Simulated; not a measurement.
# A ladder of settings on CmSe2 (P4/nmm) (54 atoms), part 5 of 5

One fixed geometry of CmSe2 (P4/nmm) (54 atoms) is solved on a ladder of settings. A setting counts as converged where the r.m.s. difference of forces stays under 1 % of the r.m.s. force.

Kohn-Sham DFT, PBE, PAW (set soft_2), plane waves.

The cell: 18 Cm and 36 Se. No spin–orbit coupling is included.

So far. Step 11 (Cutoff 250 eV): Forces differ from the reference by 40 meV/Å r.m.s., 16 % of their size, far over a tolerance of 1 %; the energy by +1086 meV/atom and the pressure by +0.64 GPa. The setting is coarser than the default on purpose. Step 12 (A run with a doubtful setting): The fault in the input: a misspelt key (scf.occupation.method = "fermi_dirac", scf.occupation.width = 0.05, scf.occupations.method removed and scf.occupations.width removed). The fix is to spell the key as the program knows it.

In doubt: an open 5f shell, unless half filled, can sit in one of many states, so energies may not be the lowest and differences between runs may mislead; the hybrid run may have settled on a false gap or state (step 9), so the values of those runs are not to be relied on.

### 14. What the reference run shows (continued)

Valence density in the ac plane at fractional y = 0.000, with atoms of Cm and Se within 0.2 Å of it. It is the smooth field of the valence electrons, not physical close to the nuclei.

Ten steps, logarithmic in the rise over the least value, from '0' (0 e/Å³) to '9' (34 e/Å³), each cell a mean:
```
97310000025885210000126874100000147
54210000012443100000013442100000124
21100000001221000000011211000000012
10000000000000000000000000000000000
00000000000000000000000000000000000
00001111100000001111000000011111000
00012443110000113432100000124432100
00124886210000125874200000247863100
00125996210000137985210000258973100
00013664210000125764100000136752100
00012232100000012332100000112321000
00001111000000001111000000011110000
00000110000000000110000000000000000
00001221000000001221000000011110000
00023443200000023443100000123432000
00135665310000135665200000245653100
00136776310000146775310000257764200
00135665310000135665210000256764100
00013443100000123443100000134542100
11111221001111111221111111112221011
32110000012332100000112332110000112
65210000024664210000125763100000135
97310000126996210000137985200000148
```
Columns run along a (12.3 Å), rows up along c (8.4 Å). Atoms in or near the plane, at fractional coordinates: Cm at (0.16, 0.28), Se at (0.00, 0.00), Se at (0.17, 0.63), Cm at (0.50, 0.27), Se at (0.34, 0.00), Se at (0.50, 0.62), Cm at (0.83, 0.26), Se at (0.67, 0.00), Se at (0.83, 0.63).

Mean Löwdin charges: Cm +0.25, Se -0.08 e. Charges this small depend on the projection, at times even in sign. The cell holds a total moment of -121 μB. Within 0.4 eV of the Fermi level the largest share is Se p (77 % of the projected weight).

### 15. Local order

These statistics describe the geometry on which the runs were made.

Density 9.58 g/cm³, 23.40 Å³ an atom.

Pair distribution functions g(r), in bins of 0.1 Å:

```csv
r (Å),total,Se-Se,Se-Cm,Cm-Cm
2.65,0.00,0.00,0.00,0.00
2.75,0.18,0.40,0.00,0.00
2.85,1.35,3.03,0.00,0.00
2.95,5.29,3.05,8.85,0.00
3.05,6.70,0.17,14.90,0.00
3.15,1.62,0.00,3.64,0.00
3.25,0.00,0.00,0.00,0.00
3.35,0.00,0.00,0.00,0.00
3.45,0.06,0.13,0.00,0.00
3.55,0.60,1.35,0.00,0.00
3.65,2.49,5.60,0.00,0.00
3.75,2.02,4.54,0.00,0.00
3.85,0.33,0.74,0.00,0.00
3.95,0.17,0.39,0.00,0.00
4.05,2.13,3.10,0.00,6.79
4.15,2.10,3.08,0.00,6.54
4.25,0.04,0.09,0.00,0.00
4.35,0.00,0.00,0.00,0.00
4.45,0.00,0.00,0.00,0.00
4.55,0.00,0.00,0.00,0.00
4.65,0.06,0.00,0.00,0.57
4.75,0.42,0.00,0.00,3.83
4.85,0.47,0.00,0.00,4.23
4.95,0.31,0.00,0.44,1.02
5.05,2.88,0.00,6.49,0.00
5.15,2.56,0.00,5.75,0.00
5.25,0.30,0.00,0.45,0.90
5.35,0.67,0.00,0.43,4.33
5.45,1.25,1.87,0.32,2.52
5.55,2.44,5.50,0.00,0.00
5.65,1.32,2.92,0.00,0.19
5.75,1.46,2.35,0.00,3.74
5.85,0.91,1.41,0.00,2.55
5.95,0.06,0.09,0.00,0.18
6.05,0.00,0.00,0.00,0.00
6.15,0.00,0.00,0.00,0.00
6.25,0.02,0.00,0.04,0.00
6.35,0.34,0.19,0.58,0.00
6.45,2.58,1.60,4.20,0.00
6.55,3.72,0.87,7.50,0.00
6.65,0.48,0.00,1.09,0.00
6.75,1.22,0.95,1.80,0.00
6.85,2.04,4.19,0.40,0.00
6.95,1.68,3.79,0.00,0.00
```

Bonds by pair of elements; cutoffs follow the first minimum of g(r), held within bounds set by covalent radii, and pairs that aren't listed don't count as bonded:

```csv
pair A-B,cutoff (Å),bonds,mean length (Å),spread (Å),shortest (Å),B about A,A about B
Se-Cm,3.52,162,3.03,0.059,2.91,4.5,9
```

How many atoms have how many bonded neighbours:

```csv
element,mean,4,5,9
Cm,9,0,0,18
Se,4.5,18,18,0
```

First main peaks of g(r), for some of the pairs, lie near 2.90 Å (Se-Se), 3.03 Å (Se-Cm) and 4.09 Å (Cm-Cm). Counting bonds as in the table, all Cm atoms have 9 and 50 % of Se atoms have 4 and as many 5 bonded neighbours.

A closer look about Cm37, which bears the longest force: 10 atoms, nearest first, numbered in the order of the input, with positions taken from that point.

```csv
atom,x,y,z,distance (Å),bonds,Löwdin charge (e),moment (μB),Fx,Fy,Fz (eV/Å)
Cm37,0.00,0.00,0.00,0.00,9,0.23,-6.62,0.33,0.23,0.71
Se39,-1.97,0.04,-2.15,2.92,4,0.04,0.13,-0.40,-0.10,-0.25
Se52,0.05,-2.01,-2.15,2.94,4,0.04,0.13,0.15,-0.16,-0.17
Se18,2.11,-1.92,0.97,3.01,5,-0.20,0.02,-0.15,-0.50,-0.31
Se54,-2.01,-2.02,0.97,3.01,5,-0.19,0.03,0.17,-0.11,-0.48
Se42,-2.01,2.09,0.88,3.03,5,-0.20,0.03,0.02,0.03,0.09
Se40,0.05,2.04,-2.25,3.04,4,0.04,0.14,0.33,0.19,0.46
Se3,2.13,0.03,-2.21,3.07,4,0.03,0.13,-0.23,0.05,0.10
Se41,-0.01,0.03,3.09,3.09,5,-0.23,0.03,0.22,0.06,0.06
Se6,2.15,2.06,0.96,3.13,5,-0.20,0.02,-0.48,0.22,-0.40
```

The column of bonds counts only the pairs Se-Cm within 3.52 Å; other neighbours, such as metal atoms beside each other in a compound, aren't counted, and periodic images can show an atom twice.

### 16. What came out

- free energy per atom: -9045.6013 eV/atom
- density: 9.58 g/cm³
- pressure: 2.09 GPa
- r.m.s. force component: 0.2473 eV/Å
- wall time of the 10 DFT runs: 7 min

**Reading.** No finished run tests a higher cutoff or a denser k-mesh on its own, so convergence there is open, and in a cell without a clear gap sampling can be the largest error. Of the numerical variants, support functions high (0.11 %) and cutoff 350 eV (0.36 %) stay within 1 % of the reference; cutoff 250 eV (16 %) and Γ point alone (27 %) lie over 1 %. The doubt told above concerns functional PBE0 (36 %). At 54 atoms the run with support functions high takes roughly 4.1 times the time of plane waves (whose run also made extra analyses, so the like-for-like ratio is larger), in 34 SCF cycles against 27. Differences between support functions and plane waves include what basis error the plane-wave run still has.

11 levels are partly filled, by over 2 % (on the run's k-points): no clear gap opens at this level. The cell holds a total moment of -121 μB. Counting bonds as in the table, all Cm atoms have 9 and 50 % of Se atoms have 4 and as many 5 bonded neighbours.

**Limits.** In the spin-polarised runs the search for a state of lower energy was switched off. The geometry starts from published positions, was displaced at random and isn't relaxed at this level: its force components are 0.25 eV/Å r.m.s. The run was spin polarised, started with 18 parallel moments, ending at -121.0 μB in the cell; that starting order needn't be the real material's, and it bears on forces, charges and levels. The pressure of 2.1 GPa belongs to a cell and atoms that aren't relaxed at this level.

Wall times in the study that this comes from, which may hold more runs than are used here (CmSe2, 54 atoms), all on 1 × NVIDIA H100 80GB HBM3 with 6 threads of AMD EPYC 7R13 (Zen 3), shared host:

| run | level | k-mesh | cutoff | wall time |
| --- | --- | --- | --- | --- |
| SCF and DOS | PBE, spin-polarised | 1×1×2 | 420 eV | 8.8 s |
| SCF and DOS (altered settings) | PBE, spin-polarised | 1×1×1 | 420 eV | 8.6 s |
| SCF | PBE, high-accuracy support functions, spin-polarised | 1×1×2 | 420 eV | 36 s |
| SCF and DOS | PBE, spin-polarised | 1×1×2 | 350 eV | 9.2 s |
| SCF and DOS | r2SCAN, spin-polarised | 1×1×2 | 500 eV | 16 s |
| SCF and DOS | BLYP, spin-polarised | 1×1×2 | 420 eV | 10 s |
| SCF and DOS | PBE, spin-polarised | 1×1×2 | 940 eV | 21 s |
| SCF and DOS | PBE0, spin-polarised | 1×1×2 | 420 eV | 4.9 min |
| SCF and DOS | PBE+D4, spin-polarised | 1×1×2 | 420 eV | 8 s |
| SCF and DOS (altered settings) | PBE, spin-polarised | 1×1×2 | 250 eV | 7.2 s |

[Logs are printed without paths, hosts, clocks, repeated set-up lines and the standing remarks that a program may print on its own settings, such as how far it seeks lower states.]

[Hosts, paths, dates, database ids (printed as entryN), source tags and the programs' standing remarks are cut or masked in the printed files.]
